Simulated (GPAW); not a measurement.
# BaTiO3: accuracy against cost in an optics calculation

Aim: the local-field cutoff that the static response and the spectrum of BaTiO3 need.

Calculated with GPAW 26.7.0; DFT, PBE, plane-wave PAW (GPAW data sets), scalar-relativistic, RPA, optical limit.

**1. Starting point**

The structure is cubic, space group Pm-3m (No. 221). Conventional cell: a = 4.006 Å, b = 4.006 Å, c = 4.006 Å, α = 90.00°, β = 90.00°, γ = 90.00°. Ba has 12 O at 2.83 Å nearest. Nearest to Ti lie 6 O at 2.00 Å. O has 2 Ti at 2.00 Å and 4 Ba at 2.83 Å nearest. Farther neighbours and most contacts between anions are not listed.

**2. Ground state**

The self-consistent density comes first; it also tells whether there is a gap, which decides the occupations and the need for a Drude term.

File gs.py:

```python
from ase import Atoms
from ase.dft.bandgap import bandgap
from gpaw import GPAW, PW, FermiDirac

atoms = Atoms(['Ba', 'Ti', 'O', 'O', 'O'],
              cell=[[4.006000000000, 0.000000000000, 0.000000000000],
                    [0.000000000000, 4.006000000000, 0.000000000000],
                    [0.000000000000, 0.000000000000, 4.006000000000]],
              scaled_positions=[[0.500000000000, 0.500000000000, 0.500000000000],
                                [0.000000000000, 0.000000000000, 0.000000000000],
                                [0.000000000000, 0.000000000000, 0.500000000000],
                                [0.000000000000, 0.500000000000, 0.000000000000],
                                [0.500000000000, 0.000000000000, 0.000000000000]],
              pbc=[True, True, True])
atoms.calc = GPAW(mode=PW(550), xc='PBE', kpts={'size': (6, 6, 6), 'gamma': True},
                  occupations=FermiDirac(0.05), maxiter=150, txt='gs.txt')
print('energy (eV)', atoms.get_potential_energy())
print('Fermi level (eV)', atoms.calc.get_fermi_level())
print('valence electrons', atoms.calc.get_number_of_electrons())
print('gap (eV)', bandgap(atoms.calc, output=None)[0])
print('direct gap (eV)', bandgap(atoms.calc, direct=True, output=None)[0])
atoms.calc.write('gs.gpw')
```

Command:

```sh
OMP_NUM_THREADS=1 python gs.py
```

Numbers of over 12 decimals in the logs are rounded to 6 here.

What it wrote:

```text
__  _  _
 | _ |_)|_||  |
 |__||  | ||/\| - 26.7.0

Versions:
  Python: 3.12.14
  ASE:    3.29.0
  Numpy:  2.5.5
  Scipy:  1.18.1
  Libxc:  7.0.0

Input parameters:
  mode=PW(ecut=550.0),
  kpts=MonkhorstPack(size=(6, 6, 6), gamma=True),
  maxiter=150,
  occupations=Occupations(name='fermi-dirac', width=0.05, fixmagmom=False),
  xc=XC(name='PBE')

Diagonalizing LCAO Hamiltonian
Converting LCAO to pw mode
   .---------.
[...]
|         26 |        12.728 |     0.000 |
|         27 |        15.028 |     0.000 |

Gap: 1.778 eV
Transition (v -> c):
  (s=0, k=19, n=19, [0.50, 0.50, 0.50]) -> (s=0, k=0, n=20, [0.00, 0.00, 0.00])
Direct/indirect transitions are different
Direct gap: 1.908 eV
Transition at: (s=0, k=0, n=19, [0.00, 0.00, 0.00])

--- standard output ---
energy (eV) -38.889438
Fermi level (eV) 8.541844
valence electrons 40.0
gap (eV) 1.777606
direct gap (eV) 1.907782
[key lines of the parts left out:]
Converged in 10 steps
Free energy:     -38.889438
dipole moment: (-35.431422, -35.431422, -35.431422)  # |e|*Ang
```

Elapsed: 24 s, on 1 thread of Arm Neoverse V1, shared host; peak memory 0.17 GiB.

There is a gap, 1.78 eV on this mesh (points off the mesh can give less), so no carriers' term is needed.

**3. Bands for the response**

At the fixed density, many empty bands are solved on the mesh of the response, since the spectrum sums over them.

File nscf.py:

```python
from ase.dft.bandgap import bandgap
from gpaw import GPAW, FermiDirac

calc = GPAW('gs.gpw').fixed_density(kpts={'size': (8, 8, 8), 'gamma': True}, nbands=62, convergence={'bands': 56},
                                    occupations=FermiDirac(0.001), txt='nscf.txt')
print('gap (eV)', bandgap(calc, output=None)[0])
print('direct gap (eV)', bandgap(calc, direct=True, output=None)[0])
print('top band over the Fermi level (eV)', min(calc.get_eigenvalues(kpt=k)[55] for k in range(len(calc.get_ibz_k_points()))) - calc.get_fermi_level())
calc.write('full.gpw', mode='all')
```

Command:

```sh
OMP_NUM_THREADS=1 python nscf.py
```

What it wrote:

```text
Diagonalizing LCAO Hamiltonian
Converting LCAO to pw mode
convergence criteria:
- Maximum integral of absolute [eigenst]ate change: 4e-08 eV^2 / valence electron
maximum number of iterations: 150

SCF iterations
|iter     |      energy | eigst |  dens |
|iter:   1||             | +3.40 |       |
|iter:   2||             | +2.20 |       |
|iter:   3||             | +1.00 |       |
[...]
|iter:  11||             | -6.45 |       |
|iter:  12||             | -7.13 |       |
|iter:  13||             | -7.51c|       |
SCF steps: 13
  __  _  _
 | _ |_)|_||  |
 |__||  | ||/\| - 26.7.0

Versions:
  Python: 3.12.14
  ASE:    3.29.0
  Numpy:  2.5.5
  Scipy:  1.18.1
  Libxc:  7.0.0

Input parameters:
  mode=PW(ecut=550.0),
  convergence={'bands': 56},
  gpts=array([24, 24, 24]),
  kpts=MonkhorstPack(size=(8, 8, 8), gamma=True),
  maxiter=150,
  nbands=62,
  occupations=Occupations(name='fermi-dirac', width=0.001, fixmagmom=False),
  parallel={},
  xc=XC(name='PBE')

--- standard output ---
gap (eV) 1.777606
direct gap (eV) 1.907782
top band over the Fermi level (eV) 29.430534
```

Elapsed: 1.7 min, on 1 thread; peak memory 0.26 GiB.

**4. Dielectric function, RPA**

Local fields let the induced charge screen the field inside the cell, which as a rule lowers ε, most along directions where the density is uneven.

File df.py:

```python
from gpaw.response.df import DielectricFunction

df = DielectricFunction('full.gpw', frequencies={'type': 'nonlinear', 'domega0': 0.03, 'omega2': 8},
                        ecut=70,
                        eta=0.12,
                        nbands=56,
                        txt='df.txt')
for direction in ['x']:
    df.get_dielectric_function(xc='RPA', direction=direction, filename=f'df_{direction}.csv')
```

Command:

```sh
OMP_NUM_THREADS=1 python df.py
```

What it wrote:

```text
Using integrator: PointIntegrator
NonLinearFrequencyDescriptor(from 0.000 to 90.926 eV, 532 points)
Nonperiodic BCs:  [False False False]
Using integrator: PointIntegrator
NonLinearFrequencyDescriptor(from 0.000 to 90.926 eV, 532 points)
Nonperiodic BCs:  [False False False]

Calculating chi0 body with:
    Ground state adapter containing:
    Number of spins: 1
    Number of kpoints: 512
    Number of irreducible kpoints: 35
    Number of completely occupied states: 20
    Number of partially occupied states: 20

    Linear response parametrization:
    q_c: [0.0, 0.0, 0.0]
[...]
Calculating chi0 optical extensions with:
    Ground state adapter containing:
    Number of spins: 1
    Number of kpoints: 512
    Number of irreducible kpoints: 35
    Number of completely occupied states: 20
    Number of partially occupied states: 20

    Linear response parametrization:
    Number of frequency points: 532
    Planewave cutoff: 70.0
    Number of bands: 56
    Number of planewaves: 81
    Broadening (eta): 0.12
Integrating chi0 head and wings.

Symmetries of q_c:
    Direct symmetries (Uq -> q): 48
    Indirect symmetries (TUq -> q): 0
In total 48 allowed symmetries.

35 groups of equivalent kpoints. 93.1640625% reduction.

Integral kind: spectral function wings
```

Elapsed: 22 s, on 1 thread; peak memory 0.46 GiB.

The Im ε, E ∥ x has structure finer than the step of the table below, so its rows give means over 0.25 eV, whole bins alone (the curve runs from 0 to 14.0 eV). Peaks (eV: height): 3.343: 5.36, 3.980: 7.46, 7.210: 4.71, 8.392: 4.65.

Values under the direct gap are tails of Lorentzian lines. Im ε, E ∥ x against photon energy; means over each step:

| photon energy (eV) | Im ε, E ∥ x |
| --- | --- |
| 0.25 | 0.0143 |
| 0.50 | 0.0296 |
| 0.75 | 0.0473 |
| 1.00 | 0.0697 |
| 1.25 | 0.101 |
| 1.50 | 0.156 |
| 1.75 | 0.315 |
| 2.00 | 0.706 |
| 2.25 | 1.02 |
| 2.50 | 1.80 |
| 2.75 | 2.60 |
| 3.00 | 3.36 |
| 3.25 | 4.74 |
| 3.50 | 4.52 |
| 3.75 | 5.77 |
| 4.00 | 7.31 |
| 4.25 | 7.04 |
| 4.50 | 5.64 |
| 4.75 | 4.10 |
| 5.00 | 3.86 |
| 5.25 | 2.92 |
| 5.50 | 2.64 |
| 5.75 | 2.95 |
| 6.00 | 2.97 |
| 6.25 | 2.97 |
| 6.50 | 3.03 |
| 6.75 | 4.25 |
| 7.00 | 4.38 |
| 7.25 | 4.57 |
| 7.50 | 3.88 |
| 7.75 | 3.76 |
| 8.00 | 3.30 |
| 8.25 | 4.05 |
| 8.50 | 4.52 |
| 8.75 | 4.44 |
| 9.00 | 4.57 |
| 9.25 | 4.12 |
| 9.50 | 3.71 |
| 9.75 | 3.92 |
| 10.00 | 3.77 |
| 10.25 | 3.41 |
| 10.50 | 3.77 |
| 10.75 | 2.82 |
| 11.00 | 2.53 |
| 11.25 | 2.61 |
| 11.50 | 2.34 |
| 11.75 | 2.19 |
| 12.00 | 1.78 |
| 12.25 | 1.48 |
| 12.50 | 1.25 |
| 12.75 | 1.01 |
| 13.00 | 0.871 |
| 13.25 | 0.818 |
| 13.50 | 0.700 |
| 13.75 | 0.705 |

**5. Local-field cutoff**

This series holds local fields. The dielectric matrix grows with this cutoff, and its cost grows faster.

Edit df.py of step 4 so:

```diff
@@ -3,3 +3,3 @@
 df = DielectricFunction('full.gpw', frequencies={'type': 'nonlinear', 'domega0': 0.03, 'omega2': 8},
-                        ecut=70,
+                        ecut=15,
                         eta=0.12,
```

The other runs of the series differ from it in this setting alone.

| local-field cutoff | electronic dielectric constant ε∞, mean over x, y and z (by symmetry where fewer were run) | against the last (%) | main peak (eV) | curve against the last (%) | time | memory (GiB) |
| --- | --- | --- | --- | --- | --- | --- |
| 15 eV | 6.321 | +5.85 | 3.99 | 6.1 | 2 min | 0.3 |
| 25 eV | 6.313 | +5.72 | 3.99 | 6.5 | 2 min | 0.31 |
| 35 eV | 6.173 | +3.36 | 4.00 | 4.9 | 2 min | 0.31 |
| 70 eV | 6.073 | +1.70 | 4.00 | 3.7 | 2.1 min | 0.46 |
| 90 eV | 6.063 | +1.53 | 4.00 | 3.1 | 2.1 min | 0.65 |
| 110 eV | 5.986 | +0.25 | 4.00 | 0.7 | 2.2 min | 0.99 |
| 140 eV | 5.972 | +0.00 | 4.00 | 0.0 | 2.4 min | 1.8 |

The curve's departure is the area between Im ε of a run and of the last, over the area under the last, as far as both reach. Times are for 1 thread of Arm Neoverse V1, shared host, the bands' step included.

The Im ε has structure finer than the step of the table below, so its rows give means over 0.25 eV, whole bins alone (the curve runs from 0 to 14.0 eV). Peaks (eV: height): 15 eV 3.343: 5.62, 3.980: 7.68, 7.210: 4.64, 9.088: 4.95; 70 eV 3.343: 5.36, 3.980: 7.46, 7.210: 4.71, 8.392: 4.65; 140 eV 3.343: 5.34, 3.980: 7.34, 7.210: 4.54, 9.088: 4.64.

The runs together. The Im ε by photon energy; means over each step:

| photon energy (eV) | 15 eV | 70 eV | 140 eV |
| --- | --- | --- | --- |
| 0.25 | 0.0149 | 0.0143 | 0.0141 |
| 0.50 | 0.0308 | 0.0296 | 0.0292 |
| 0.75 | 0.0493 | 0.0473 | 0.0467 |
| 1.00 | 0.0727 | 0.0697 | 0.0689 |
| 1.25 | 0.106 | 0.101 | 0.100 |
| 1.50 | 0.164 | 0.156 | 0.155 |
| 1.75 | 0.330 | 0.315 | 0.314 |
| 2.00 | 0.742 | 0.706 | 0.707 |
| 2.25 | 1.09 | 1.02 | 1.03 |
| 2.50 | 1.92 | 1.80 | 1.80 |
| 2.75 | 2.76 | 2.60 | 2.61 |
| 3.00 | 3.58 | 3.36 | 3.36 |
| 3.25 | 5.02 | 4.74 | 4.73 |
| 3.50 | 4.74 | 4.52 | 4.49 |
| 3.75 | 6.13 | 5.77 | 5.69 |
| 4.00 | 7.52 | 7.31 | 7.18 |
| 4.25 | 7.02 | 7.04 | 6.84 |
| 4.50 | 5.47 | 5.64 | 5.40 |
| 4.75 | 3.98 | 4.10 | 3.85 |
| 5.00 | 3.72 | 3.86 | 3.57 |
| 5.25 | 2.81 | 2.92 | 2.73 |
| 5.50 | 2.55 | 2.64 | 2.44 |
| 5.75 | 2.89 | 2.95 | 2.67 |
| 6.00 | 2.93 | 2.97 | 2.71 |
| 6.25 | 2.94 | 2.97 | 2.69 |
| 6.50 | 3.04 | 3.03 | 2.71 |
| 6.75 | 4.26 | 4.25 | 3.79 |
| 7.00 | 4.34 | 4.38 | 4.02 |
| 7.25 | 4.51 | 4.57 | 4.46 |
| 7.50 | 3.85 | 3.88 | 3.88 |
| 7.75 | 3.77 | 3.76 | 3.74 |
| 8.00 | 3.34 | 3.30 | 3.26 |
| 8.25 | 4.22 | 4.05 | 3.84 |
| 8.50 | 4.71 | 4.52 | 4.36 |
| 8.75 | 4.64 | 4.44 | 4.31 |
| 9.00 | 4.83 | 4.57 | 4.53 |
| 9.25 | 4.38 | 4.12 | 4.24 |
| 9.50 | 4.06 | 3.71 | 3.84 |
| 9.75 | 4.38 | 3.92 | 4.03 |
| 10.00 | 4.19 | 3.77 | 3.87 |
| 10.25 | 3.87 | 3.41 | 3.49 |
| 10.50 | 4.18 | 3.77 | 3.91 |
| 10.75 | 3.08 | 2.82 | 2.97 |
| 11.00 | 2.83 | 2.53 | 2.61 |
| 11.25 | 2.89 | 2.61 | 2.67 |
| 11.50 | 2.55 | 2.34 | 2.42 |
| 11.75 | 2.34 | 2.19 | 2.26 |
| 12.00 | 1.90 | 1.78 | 1.83 |
| 12.25 | 1.58 | 1.48 | 1.51 |
| 12.50 | 1.36 | 1.25 | 1.27 |
| 12.75 | 1.11 | 1.01 | 1.03 |
| 13.00 | 0.974 | 0.871 | 0.886 |
| 13.25 | 0.937 | 0.818 | 0.832 |
| 13.50 | 0.808 | 0.700 | 0.708 |
| 13.75 | 0.822 | 0.705 | 0.711 |

From 110 eV on, the result stays within 1 % of the last run, at 91 % of its time. The whole curve is within 5 % from 35 eV on.

**6. Summary of results**

- local-field cutoff: 110 eV (5.986, 2.2 min)

What this shows: Settings that hold the static response within 1 %: local-field cutoff: 110 eV. The cheapest run is off by 5.9 %. For the whole curve within 5 %: local-field cutoff: 35 eV. The other settings weren't varied here. Convergence concerns the numerics only. Excitons and phonon-assisted transitions are missing; PBE gaps are as a rule too small, which pulls the onset down and ε∞ up. Spin-orbit coupling is left out although heavy atoms are present. The sum runs over mesh points, so small or evenly spaced maxima can still be ripples of the mesh. In this version of GPAW the matrix elements of the optical limit are incomplete, which can lower ε − 1 by up to a tenth where first-row anions or d states rule, and shift it by more in d metals.

[Machine, clock and banner lines and Python warnings are left out of the logs.]

[Logs are printed without paths, hosts, clocks, repeated set-up lines and the standing remarks that a program may print on its own settings, such as how far it seeks lower states.]

[Hosts, paths, dates, database ids (printed as entryN), source tags and the programs' standing remarks are cut or masked in the printed files.]
